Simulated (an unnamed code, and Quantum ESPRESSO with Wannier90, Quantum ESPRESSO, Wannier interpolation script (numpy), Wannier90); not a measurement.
## Do two codes agree on the Hall response of Tc?

Aim: run one cell of Tc through two programs and see how far the Hall conductivities agree.

Main program and level: unnamed code, and Quantum ESPRESSO with Wannier90; PBE, plane waves, spinors with spin–orbit coupling; Wannier interpolation.

## 1. The structure

It takes space group P6_3/mmc (No. 194, hexagonal). The conventional cell has a = 2.740 Å, b = 2.740 Å, c = 4.398 Å, α = 90.00°, β = 90.00°, γ = 120.00°. Tc has 12 Tc at 2.71 to 2.74 Å nearest.

Structure file:

```cif
data_structure
_symmetry_space_group_name_H-M 'P 1'
_symmetry_Int_Tables_number 1
_cell_length_a 2.7400
_cell_length_b 2.7400
_cell_length_c 4.3980
_cell_angle_alpha 90.000
_cell_angle_beta 90.000
_cell_angle_gamma 120.000
_cell_volume 28.59
loop_
_atom_site_label
_atom_site_type_symbol
_atom_site_fract_x
_atom_site_fract_y
_atom_site_fract_z
_atom_site_occupancy
Tc1 Tc 0.33333 0.66667 0.25000 1
Tc2 Tc 0.66667 0.33333 0.75000 1
```

The cell is taken from the Crystallography Open Database. 

## 2. Self-consistent run, the unnamed code

Without spin–orbit coupling the spin Hall conductivity of a non-magnetic crystal vanishes, so the run uses two-component states. It also sets the energy scale for the windows of the Wannier step. A path through the zone is solved too, as a test for the model.

The input, input.yaml:

```yaml
crystal:
  lattice:
    - [2.74, 0.0, 0.0]
    - [-1.37, 2.3729096064, 0.0]
    - [0.0, 0.0, 4.398]
  atoms:
    - { symbol: Tc, position: [0.3333333333, 0.6666666667, 0.25] }
    - { symbol: Tc, position: [0.6666666667, 0.3333333333, 0.75] }
kpoints:
  mp_grid: { grid: [9, 9, 5] }
  band_path:
    path:
      - [0.0, 0.0, 0.0]
      - [0.5, 0.0, 0.0]
      - [0.3333333333, 0.3333333333, 0.0]
      - [0.0, 0.0, 0.0]
      - [0.0, 0.0, 0.5]
      - [0.5, 0.0, 0.5]
    npoints: 15
scf:
  occupations: { method: fermi_dirac, width: 0.05 }
  n_extra_bands: 24
  max_iter: 120
hamiltonian:
  xc: pbe
magnetization:
  noncollinear: true
  spin_orbit: true
output:
  write_bands: true
  eigenvalues: true
checkpoint:
  write: ck
```

The run is started by

```bash
$ dft run input.yaml --threads 2 --pin off --max-ram 6144MiB --backend cpu --events-out ev --progress --plain --runs-dir out
```

Numbers of over 12 decimals in the logs are rounded to 6 here.

The log of the run:

```text
scf.n_extra_bands = 24 over 30 filled bands (N_el = 30.0): the run solves 54 bands
Engine: dft, aarch64-unknown-linux-gnu
Pseudopotentials: kind: paw_fr
Pseudopotential: Tc, paw, valence charge 15, recommended cutoff 500 eV (normal), Tc.paw
Functional definition: PBE
  parameter kappa = 0.804
  parameter beta = 0.066725
  exchange = pbe_x(kappa = kappa, mu = beta*pi^2/3)
  correlation = pbe_c(beta = beta)
[...]
k-point 0: bands = [... 26 lower, 21.4286, 21.4286, 21.6707, 21.6707, 22.2129, 22.2129, 22.3367, 22.3367, ... 20 higher]
  k-point 1: bands = [... 26 lower, 21.2066, 21.2066, 21.4164, 21.4164, 22.7565, 22.7565, 22.8391, 22.8391, ... 20 higher]
  k-point 2: bands = [... 26 lower, 20.7860, 20.7860, 20.9341, 20.9341, 21.0484, 21.0484, 23.7547, 23.7547, ... 20 higher]
  k-point 35: bands = [... 26 lower, 20.6058, 20.6058, 22.1324, 22.1324, 22.7026, 22.7026, 24.9602, 24.9602, ... 20 higher]
[key lines of the parts left out:]
SCF converged after 7 iterations
Magnetization: |M| = 0.0000 μB,  M = (+0.0000, +0.0000, +0.0000) μB
Free energy (F): -10796.994732 eV
Fermi energy:    22.465326 eV
```

Elapsed: 18 s, on 2 threads of Arm Neoverse V1, shared host; peak memory 0.41 GiB; 35 s of CPU time.

Numbers from this step:

```yaml
fermi_energy: 22.47 eV
```

The run, held to time reversal, converged; its Fermi energy lies at 22.47 eV on this program's zero.

## 3. The Wannier set

Hall sums need up to millions of k-points, far too many to solve directly. Wannier functions carry the Hamiltonian from a coarse mesh to any point. States in the frozen window are kept exactly on the mesh, and the wide outer window gives the s and p orbitals states to project on.

Trial orbitals: Tc 5s, Tc 5p and Tc 4d (36 spinor functions). The windows are counted from the Fermi energy of the run before: outer to 42.2 eV above it, frozen to 3.0 eV.

input.yaml, the sections that differ from step 2:

```yaml
kpoints:
  mp_grid: { grid: [9, 9, 5] }
checkpoint:
  read: ck
output:
  wannier:
    kmesh: [6, 6, 3]
    projections:
      - { species: Tc, l: s, shell: 5 }
      - { species: Tc, l: p, shell: 5 }
      - { species: Tc, l: d, shell: 4 }
    seedname: w
    disentanglement: { window: [14.93, 64.7], frozen_window: [14.93, 25.47] }
# crystal, scf, hamiltonian, magnetization: as in step 2
```

The log of the run:

```text
Tc: the file doesn't list 5p, so it is added from the neutral free atom; the dataset's partial waves leave at most 2.9e-5 of an orbital's norm unspanned inside its sphere
[...]
Crystal: 2 atoms, lattice volume = 28.595 Å³
Basis set: ecut = 500 eV, 713 PW (Γ)
Bands: 54, of which v1, the nominal top of the filled ones, is band 30 counted from 1 (29 counted from 0)
[...]
k-point 0: bands = [... 26 lower, 21.4286, 21.4286, 21.6707, 21.6707, 22.2129, 22.2129, 22.3367, 22.3367, ... 20 higher]
  k-point 1: bands = [... 26 lower, 21.2066, 21.2066, 21.4164, 21.4164, 22.7564, 22.7564, 22.8391, 22.8391, ... 20 higher]
  k-point 2: bands = [... 26 lower, 20.7860, 20.7860, 20.9341, 20.9341, 21.0484, 21.0484, 23.7547, 23.7547, ... 20 higher]
  k-point 35: bands = [... 26 lower, 20.6058, 20.6058, 22.1324, 22.1324, 22.7025, 22.7025, 24.9602, 24.9602, ... 20 higher]
[key lines of the parts left out:]
SCF converged after 2 iterations
Magnetization: |M| = 0.0000 μB,  M = (+0.0000, +0.0000, +0.0000) μB
Free energy (F): -10796.994732 eV
Fermi energy:    22.465320 eV
```

The job ended after 46 s (2 threads; peak memory 0.92 GiB).

The run wrote the overlaps, projections and energies for the next step.

## 4. Sums over the zone

The spin Berry curvature peaks sharply where spin–orbit coupling splits states near the Fermi energy, so the sum is repeated on finer meshes, and a temperature smooths the occupation step.

A script picks the subspace from the projections, lowers the spread by a short descent, and takes spin and orbital operators from the orthonormalised projections. Pairs of states closer than 0.02 eV are damped in the spin and orbital sums (the key broadening serves the optics alone). Meshes are rounded to multiples of the Wannier mesh, and the results are averaged over the point group, which imposes its zeros and equalities. The tops of the windows are set anew from the energies on the Wannier mesh. 

The input, berry.in:

```
seed = w
model = projections
fermi_energy = 22.46533
temperature = 100
threads = 2
electrons = 14
meshes = 24 24 12  54 54 27  78 78 39
reduce_mesh = true
outer_window = 14.93 63.97
frozen_window = 14.93 25.47
subspace_iterations = 15
spread_steps = 150
start = atomic
broadening = 0.1
bands_file = bands.tsv
path = 0 0 0  0.5 0 0  0.33333333 0.33333333 0  0 0 0  0 0 0.5  0.5 0 0.5
check_window = 1.5
```

The run is started by

```bash
$ python berry.py berry.in
```

The log of the run:

```text
Wannier interpolation of Berry-phase quantities

 bands 88, functions 36, k-points 108 (6 6 3), neighbours 8
 states in the outer window: 64 to 70; frozen: 16 to 24
 subspace: Omega_I = 32.2852 A^2 after 15 iterations; least singular value of the projections 4.43e-02; spread descent 150 steps; share on the trial orbitals 0.9867
 total spread 42.6185 A^2
   n      centre (A)                     spread (A^2)
   1    0.5089    2.0574    0.7741     1.3581
   2    0.5460    2.0744    0.8393     1.3673
   3    0.9286    0.3105    2.9366     1.3596
   4    1.8721    0.3058    3.6168     1.3517
   5    0.0881    1.9545    1.6276     1.3267
   6    0.0474    1.9311    1.6100     1.3521
[...]
sums are averaged over 48 operations of the point group (24 with time reversal)
 Fermi level of the model for 14 electrons at 100 K: 22.3792 eV (-86 meV from the typed one)

 bands on the path within 1.5 eV of the Fermi level: miss against the run's own, r.m.s. 12.8 meV, largest 136 meV (1109 levels)
 model ready after 37 s

 anomalous Hall conductivity at the Fermi level (S/cm)
   mesh            T = 0: yz          zx          xy    |  T: yz          zx          xy       seconds   points summed
   24   24   12          0.0         0.0         0.0  |         0.0         0.0         0.0      10.3      6912
   54   54   27          0.0         0.0         0.0  |         0.0         0.0         0.0       9.7      6480
   78   78   39          0.0         0.0         0.0  |         0.0         0.0         0.0      23.4     15876
 mesh 24 24 12: spin Hall z:xy x:yz y:zx    -412.1     -52.2    -100.0; orbital    5564.8    6899.9    5366.6; Nernst   0.000   0.000   0.000
 mesh 54 54 27: spin Hall z:xy x:yz y:zx    -238.9     -27.1     -94.5; orbital    5556.5    6841.5    5207.8; Nernst   0.000   0.000   0.000
 mesh 78 78 39: spin Hall z:xy x:yz y:zx    -105.8      12.3     -86.4; orbital    5551.6    6849.7    5257.9; Nernst   0.000   0.000   0.000
 largest part removed by the averaging on the shifted mesh 24 24 12 (noise of model and mesh): ahc 22, shc 134, ohc 244

 at the Fermi level, T = 100 K: states below 14.006, density of states 1.891 /eV a cell
[...]
plasma energies xx yy zz (eV):    7.742    7.742    8.927
[...]
spin Hall conductivity ((hbar/e) S/cm); rows current, columns field
   x         0.0        0.0        0.0
             0.0        0.0       12.3
             0.0       86.4        0.0
   y         0.0        0.0      -12.3
             0.0        0.0        0.0
           -86.4        0.0        0.0
   z         0.0     -105.8        0.0
           105.8        0.0        0.0
             0.0        0.0        0.0
 orbital (atom-centred) Hall conductivity ((hbar/e) S/cm); rows current, columns field
   x         0.0        0.0        0.0
             0.0        0.0     6849.7
             0.0    -5257.9        0.0
   y         0.0        0.0    -6849.7
             0.0        0.0        0.0
          5257.9        0.0        0.0
   z         0.0     5551.6        0.0
         -5551.6        0.0        0.0
             0.0        0.0        0.0
[...]
done after 81 s
```

It took 81 s on 2 threads; peak memory 0.55 GiB.

Counting electrons on the dense mesh moves the Fermi energy by -86 meV from the typed one; the mesh and smearing of the self-consistent run and the miss of the model all enter. All sums of the script use the moved value.

The model follows the run's bands within 1.5 eV of the Fermi energy to 13 meV r.m.s. and 136 meV at worst, inside the 50 and 400 meV that were set as limits.

On the meshes from coarse to fine the spin Hall component z:xy at 100 K reads -412, -239 and -106 (hbar/e) S/cm. The last step changes it by about 126 %, so the sum is not converged.

T = 100 K, mesh [78, 78, 39]. Table of spin Hall conductivity by shift of the Fermi energy, zero at the neutral filling; values in (hbar/e) S/cm:

```csv
shift of the Fermi energy (eV),z:xy,x:yz,y:zx
-1.50,-834,-934,-971
-1.40,-779,-1016,-1177
-1.35,-817,-991,-1174
-1.25,-836,-930,-996
-1.20,-742,-748,-913
-1.10,-372,-528,-747
-1.00,176,-374,-439
-0.95,354,-258,-304
-0.85,205,-261,-466
-0.75,-33.5,-448,-580
-0.70,-106,-390,-532
-0.60,-149,-192,-234
-0.55,6.5,-234,-122
-0.45,-143,-294,-313
-0.35,-150,-199,-381
-0.30,-203,-221,-405
-0.20,-278,-212,-347
-0.10,-262,-61.6,-162
-0.05,-194,107,12.7
0.00,-106,12.3,-86.4
0.05,-147,31.1,-107
0.10,-129,122,-107
0.20,-153,130,44.4
0.30,-205,125,150
0.35,-129,113,191
0.45,-154,27.8,224
0.55,-123,60,259
0.60,-123,85.8,268
0.70,-175,-72,130
0.75,-172,-70.2,61.9
0.85,-154,-68.4,5.9
0.95,-98.2,-56.6,71.7
1.00,-111,-78.6,-14.3
1.10,-63.3,-25.9,19.9
1.20,-16,-43.3,48.5
1.25,-7.7,-11.9,0.8
1.35,74.8,-29.4,74
1.40,86.6,22,51.2
1.50,105,18.1,42.1
```

## 5. Self-consistent run, Quantum ESPRESSO

The second program starts from the same cell.

The input, scf.in:

```
&control
  calculation = 'scf', prefix = 'w', outdir = './tmp', pseudo_dir = './pseudo'
/
&system
  ibrav = 0, nat = 2, ntyp = 1
  ecutwfc = 71
  occupations = 'smearing', smearing = 'fd', degauss = 0.003675
  nbnd = 55
  noncolin = .true., lspinorb = .true.
/
&electrons
  conv_thr = 1e-09, mixing_beta = 0.4, mixing_mode = 'plain', electron_maxstep = 100
/
CELL_PARAMETERS angstrom
 2.74000000 0.00000000 0.00000000
 -1.37000000 2.37290961 0.00000000
 0.00000000 0.00000000 4.39800000
ATOMIC_SPECIES
 Tc 1.0 Tc.upf
ATOMIC_POSITIONS crystal
 Tc 0.33333333 0.66666667 0.25000000
 Tc 0.66666667 0.33333333 0.75000000
K_POINTS automatic
 9 9 5 0 0 0
```

The run is started by

```bash
$ OMP_NUM_THREADS=1 mpirun -n 2 pw.x -nk 2 -in scf.in > scf.out
```

The log of the run:

```text
[excerpt: banner, timings and solver notes left out]
Program PWSCF v.7.5 starts
     bravais-lattice index     =            0
     lattice parameter (alat)  =       5.1778  a.u.
     unit-cell volume          =     192.9672 (a.u.)^3
     number of atoms/cell      =            2
     number of atomic types    =            1
     number of electrons       =        30.00
     number of Kohn-Sham states=           55
[...]
Called by electrons:
     Called by c_bands:
     Called by *egterg:
     Called by h_psi:
     General routines
     Parallel routines
=------------------------------------------------------------------------------=
   JOB DONE.
=------------------------------------------------------------------------------=
=------------------------------------------------------------------------------=
   JOB DONE.
=------------------------------------------------------------------------------=
[key lines of the parts left out:]
!    total energy              =    -339.36827664 Ry
the Fermi energy is    22.7137 ev
convergence has been achieved in   8 iterations
```

Hardware: 2 MPI ranks.

Numbers from this step:

```
Fermi energy : 22.71 eV
```

The run, held to time reversal, converged; its Fermi energy lies at 22.71 eV on this program's zero.

## 6. States on the Wannier mesh

This interface needs every point of a uniform mesh, without symmetry, and many empty states for the outer window.

The input, nscf.in:

```
&control
  calculation = 'nscf', prefix = 'w', outdir = './tmp', pseudo_dir = './pseudo', verbosity = 'low'
/
&system
  ibrav = 0, nat = 2, ntyp = 1
  ecutwfc = 71
  occupations = 'smearing', smearing = 'fd', degauss = 0.003675
  nbnd = 90
  noncolin = .true., lspinorb = .true.
  nosym = .true., noinv = .true.
/
&electrons
  conv_thr = 1e-09, mixing_beta = 0.4, mixing_mode = 'plain', electron_maxstep = 100, diago_full_acc = .true.
/
CELL_PARAMETERS angstrom
 2.74000000 0.00000000 0.00000000
 -1.37000000 2.37290961 0.00000000
 0.00000000 0.00000000 4.39800000
ATOMIC_SPECIES
 Tc 1.0 Tc.upf
ATOMIC_POSITIONS crystal
 Tc 0.33333333 0.66666667 0.25000000
 Tc 0.66666667 0.33333333 0.75000000
K_POINTS crystal
108
 0.0000000000 0.0000000000 0.0000000000 0.00925926
 0.0000000000 0.0000000000 0.3333333333 0.00925926
 0.0000000000 0.0000000000 0.6666666667 0.00925926
 ... (the rest of the uniform mesh)
```

The run is started by

```bash
$ OMP_NUM_THREADS=1 mpirun -n 2 pw.x -nk 2 -in nscf.in > nscf.out
```

The log of the run:

```text
[excerpt: banner, timings and solver notes left out]
[banner, memory and clock lines left out]
     bravais-lattice index     =            0
     lattice parameter (alat)  =       5.1778  a.u.
     unit-cell volume          =     192.9672 (a.u.)^3
     number of atoms/cell      =            2
     number of atomic types    =            1
     number of electrons       =        30.00
     number of Kohn-Sham states=           90
     kinetic-energy cutoff     =      71.0000  Ry
     charge density cutoff     =     284.0000  Ry
[...]
Dense  grid:    15597 G-vectors     FFT dimensions: (  27,  27,  45)
     The potential is recalculated from file :
     ./tmp/w.save/charge-density
     Starting wfcs are   40 randomized atomic wfcs +   50 random wfcs
     Band Structure Calculation
     End of band structure calculation
     Number of k-points >= 100: set verbosity='high' to print the bands.
     the Fermi energy is    22.6256 ev
     (compare with:    22.7137 eV, computed in scf)
     XML data file, pseudopotentials, collected wavefunctions
```

## 7. The interface to Wannier90

Overlaps between neighbouring points give spreads and the position operator; the spin matrices serve the spin current.

The input, pw2wan.in:

```
&inputpp
  outdir = './tmp', prefix = 'w', seedname = 'w'
  write_mmn = .true., write_amn = .true., write_spn = .true., spn_formatted = .true.
/
```

The run is started by

```bash
$ OMP_NUM_THREADS=1 mpirun -n 2 pw2wannier90.x -in pw2wan.in > pw2wannier90.out
```

The log of the run:

```text
[excerpt: banner, timings and solver notes left out]
[banner, memory and clock lines left out]
     Reading nscf_save data
     ./tmp/w.save/
     IMPORTANT: XC functional enforced from input :
     Exchange-correlation= PBE
                           (   1   4   3   4   0   0   0)
     Any further DFT definition will be discarded
     Please, verify this is what you really want
     Reading collected, re-writing distributed wavefunctions
      Spin CASE ( non-collinear )
  Wannier mode is: standalone
  -----------------
  *** Reading nnkp
  -----------------
[...]
-0.000005    0.577353    0.401277  1  1  1    1.000000
[... cut ...]
  *** Compute  A projections
  Number of local k points =      108
  AMN calculated
  ---------------
  *** Compute  M
  ---------------
  Number of local k points =      108
  MMN calculated
  ------------------
  *** Compute  Spin
  ------------------
  Number of local k points =      108
  SPIN calculated
  *** Orbital terms are not computed
  *** SHC terms are not computed
  ----------------
  *** Write bands
  ----------------
  *** Plot info is not printed
  *** Parity info is not printed
  ------------
  *** Stop pp
  ------------
     Internal routines:
     Internal routines:
```

## 8. Subspace and localisation

Wannier90 first disentangles the subspace, then fixes the gauge.

The input, w.win:

```
num_wann = 36
num_bands = 74
exclude_bands = 1-16
dis_win_max = 66.72
dis_froz_max = 25.71
dis_num_iter = 200
dis_conv_tol = 1e-7
dis_mix_ratio = 0.8
num_iter = 200
conv_tol = 1e-6
conv_window = 4
num_print_cycles = 50
guiding_centres = true
spinors = true
spn_formatted = true
write_u_matrices = true
begin projections
f=0.333333,0.666667,0.250000:s;p;d
f=0.666667,0.333333,0.750000:s;p;d
end projections
begin unit_cell_cart
ang
 2.74000000 0.00000000 0.00000000
 -1.37000000 2.37290961 0.00000000
 0.00000000 0.00000000 4.39800000
end unit_cell_cart
begin atoms_frac
Tc 0.33333333 0.66666667 0.25000000
Tc 0.66666667 0.33333333 0.75000000
end atoms_frac
mp_grid = 6 6 3
begin kpoints
 0.0000000000 0.0000000000 0.0000000000
 0.0000000000 0.0000000000 0.3333333333
 0.0000000000 0.0000000000 0.6666666667
 ... (the rest of the uniform mesh)
end kpoints
```

The run is started by

```bash
$ OMP_NUM_THREADS=1 mpirun -n 2 wannier90.x w > wannier90.out
```

The log of the run:

```text
[excerpt: banners, tables of k-points and intermediate centres left out]
                                    SYSTEM
                                    ------
                              Lattice Vectors (Ang)
                    a_1     2.740000   0.000000   0.000000
                    a_2    -1.370000   2.372910   0.000000
                    a_3     0.000000   0.000000   4.398000
                   Unit Cell Volume:      28.59479  (Ang^3)
                        Reciprocal-Space Vectors (Ang^-1)
                    b_1     2.293133   1.323941  -0.000000
[...]
 All done: wannier90 exiting
```

Wannier90's subspace iteration was stopped at its cap, which is common practice; the check of the interpolation is the first test of the model.

Numbers from this step:

* gauge-invariant spread: 30.78 Å²
* diagonal spread: 0.03304 Å²
* off-diagonal spread: 8.270 Å²
* total spread: 39.08 Å²

Interpolated by postw90 (geninterp) along a path through the zone, the model misses the run's bands near the Fermi energy by 6.7 meV r.m.s. (29 meV at most).

(Part 1 of 2 ends here.)

[Logs and program files are shortened in this print: banners, set-up blocks, solver, clock and traceback lines can be left out without a mark of their own.]

[Logs are printed without paths, hosts, clocks, repeated set-up lines and the standing remarks that a program may print on its own settings, such as how far it seeks lower states.]

[Hosts, paths, dates, database ids (printed as entryN), source tags and the programs' standing remarks are cut or masked in the printed files.]

[Where a cell is said to come from a database of computed structures, the database is the Materials Project.]

[Lattice constants of own cells that a recipe calls measured were typed without a cited source.]
